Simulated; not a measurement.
# Optical spectrum of GeSe (model structure), level by level, part 2 of 2

Aim: to see which settings the spectrum of GeSe (model structure) depends on, and what each costs. The structure is a model built here, which may or may not match a known phase.

DFT, PBE, plane-wave PAW, default files, scalar-relativistic, independent-particle optical response without local fields.

So far. Step 5 (Functional PBEsol): The static polarisability goes from 9.19 to 9.61 Å, the least direct gap goes from 1.20 to 1.17 eV, the onset goes from 1.20 to 1.17 eV and the strongest peak goes from 2.27 to 2.22 eV, at about the same cost. Step 7 (Line width, 0.2 eV): The static polarisability goes from 9.19 to 9.21 Å, the least direct gap stays at 1.20 eV, the onset stays at 1.20 eV and the strongest peak goes from 2.27 to 2.40 eV, at about the same cost.

### 8. Uniaxial strain, x -4.0 %

How does the response follow a deformation of the cell?

input.yaml

```yaml
crystal:
  lattice:
    - [4.1087981912, 0.0, 0.0]
    - [0.0, 3.9731771839, 0.0]
    - [0.0, 0.0, 17.6]
  atoms:
    - { symbol: Se, position: [0.1084346514, 0.0, 0.4260910677] }
    - { symbol: Se, position: [0.6084346514, 0.5, 0.5739089323] }
    - { symbol: Ge, position: [0.0215653486, 0.0, 0.5688467425] }
    - { symbol: Ge, position: [0.5215653486, 0.5, 0.4311532575] }
kpoints:
  mp_grid: { grid: [7, 7, 1] }
scf:
  occupations: { method: fixed }
hamiltonian:
  xc: pbe
  pseudopotentials: { kind: paw }
output:
  optics:
    e_range: [0, 15]
    de: 0.05
    sigma: 0.1
    nscf_kmesh: { grid: [12, 12, 1] }
    bands: { spectra_wanted_up_to: 15 }
```

Started as:

```bash
> dft run input.yaml --threads 4 --pin off --max-ram 8192MiB --backend cpu --events-out ev --progress --plain --runs-dir out
```

Wall time 59 s (4 threads of Intel Xeon Platinum 8488C (Sapphire Rapids), shared host); peak memory 2 GiB; 3.8 min of CPU time.

Read-outs, printed or worked out from the files:

```
static polarisability along x                         : 9.916 Å
onset (0.5 % absorbance, or the direct gap if higher) : 1.139 eV
strongest absorbance peak                             : 2.537 eV
peak absorbance                                       : 27.29 %
least direct gap on the mesh                          : 1.139 eV
bands summed                                          : 94
spectra valid up to                                   : 20.61 eV
program's estimate of the k-sum error in Im epsilon   : 0.1 %
electrons in the f-sum                                : 21.18
```

The atoms keep their fractional positions in the strained cell; they aren't relaxed.

The absorbance of the free sheet, E ∥ x has structure finer than the step of the table below, so its rows give means over 0.5 eV, whole bins alone (the curve runs from 0 to 15 eV). Peaks (eV: height): base run 2.25: 26.4, 3.65: 17.3, 8.20: 11.4; uniaxial strain, x -4.0 % 2.55: 27.2, 3.65: 15.3, 8.25: 11.9.

The runs together, line E ∥ x. The absorbance of the free sheet, E ∥ x by photon energy; means over each step:

```
photon energy (eV)  base run (%)  uniaxial strain, x -4.0 % (%)
               0.5             0                              0
               1.0          1.09                           1.97
               1.5          3.98                           3.89
               2.0          11.3                           12.6
               2.5          24.0                           25.4
               3.0          15.6                           14.3
               3.5          15.0                           13.8
               4.0          12.9                           13.1
               4.5          9.58                           9.99
               5.0          8.54                           9.08
               5.5          6.81                           8.56
               6.0          5.62                           6.93
               6.5          5.82                           6.24
               7.0          5.30                           6.62
               7.5          3.85                           4.46
               8.0          9.72                           9.30
               8.5          9.15                           9.75
               9.0          7.87                           8.09
               9.5          5.79                           6.02
              10.0          5.41                           5.59
              10.5          4.44                           4.32
              11.0          4.64                           4.07
              11.5          4.02                           4.15
              12.0          3.37                           3.52
              12.5          2.83                           3.08
              13.0          2.87                           2.88
              13.5          2.19                           2.38
              14.0          2.12                           2.16
              14.5          2.33                           2.15
```

The static polarisability goes from 9.19 to 9.92 Å, the least direct gap goes from 1.20 to 1.14 eV, the onset goes from 1.20 to 1.14 eV and the strongest peak goes from 2.27 to 2.54 eV, at about the same cost.

### 9. Cost and result

Missteps, static runs and runs along another axis are left out of this table.

Times are for 4 threads of Intel Xeon Platinum 8488C (Sapphire Rapids), shared host. The runs compared:

```
no.                        run  static polarisability along x (Å)  strongest absorbance peak (eV)  onset (0.5 % absorbance, or the direct gap if higher) (eV)     time  memory (GiB)
  1                   spectrum                              9.186                           2.271                                                       1.198     69 s           2.1
  2        spin-orbit coupling                              9.234                           2.294                                                       1.189  8.8 min           5.9
  3          functional PBEsol                              9.609                           2.218                                                       1.166     59 s           2.0
  4         line width, 0.2 eV                              9.214                           2.401                                                       1.198     63 s           2.0
  5  uniaxial strain, x -4.0 %                              9.916                           2.537                                                       1.139     59 s           2.0
```

### 10. Results

| Property | Result |
| --- | --- |
| static polarisability along x | 9.19 Å |
| onset (0.5 % absorbance, or the direct gap if higher) | 1.20 eV |
| strongest absorbance peak | 2.27 eV |
| peak absorbance | 26.6 % |

The static polarisability, missteps apart, moves most in “uniaxial strain, x -4.0 %” (+8 %) and “functional PBEsol” (+5 %). It changes by under 1 % in “spin-orbit coupling” and “line width, 0.2 eV”. Lines 0.1 eV wide carry a tail of absorption under the direct gap, past the threshold already at 1.06 eV. Across the runs of step 9 the static polarisability along x runs from 9.19 Å (spectrum) to 9.92 Å (uniaxial strain, x -4.0 %), while the wall time spans a factor of 9.0. Excitons and phonon-assisted transitions are missing, and so are local fields; PBE gaps are as a rule too small, which pulls the onset down and the polarisability up. In the base run ε includes the program's bounded estimate of what the bands above those summed add. In the base run the cell is 17.6 Å high, and the in-plane polarisability is (ε − 1) times that height over 4π; a run in another cell uses its own height.

[Logs are printed without paths, hosts, clocks, repeated set-up lines and the standing remarks that a program may print on its own settings, such as how far it seeks lower states.]

[Hosts, paths, dates, database ids (printed as entryN), source tags and the programs' standing remarks are cut or masked in the printed files.]
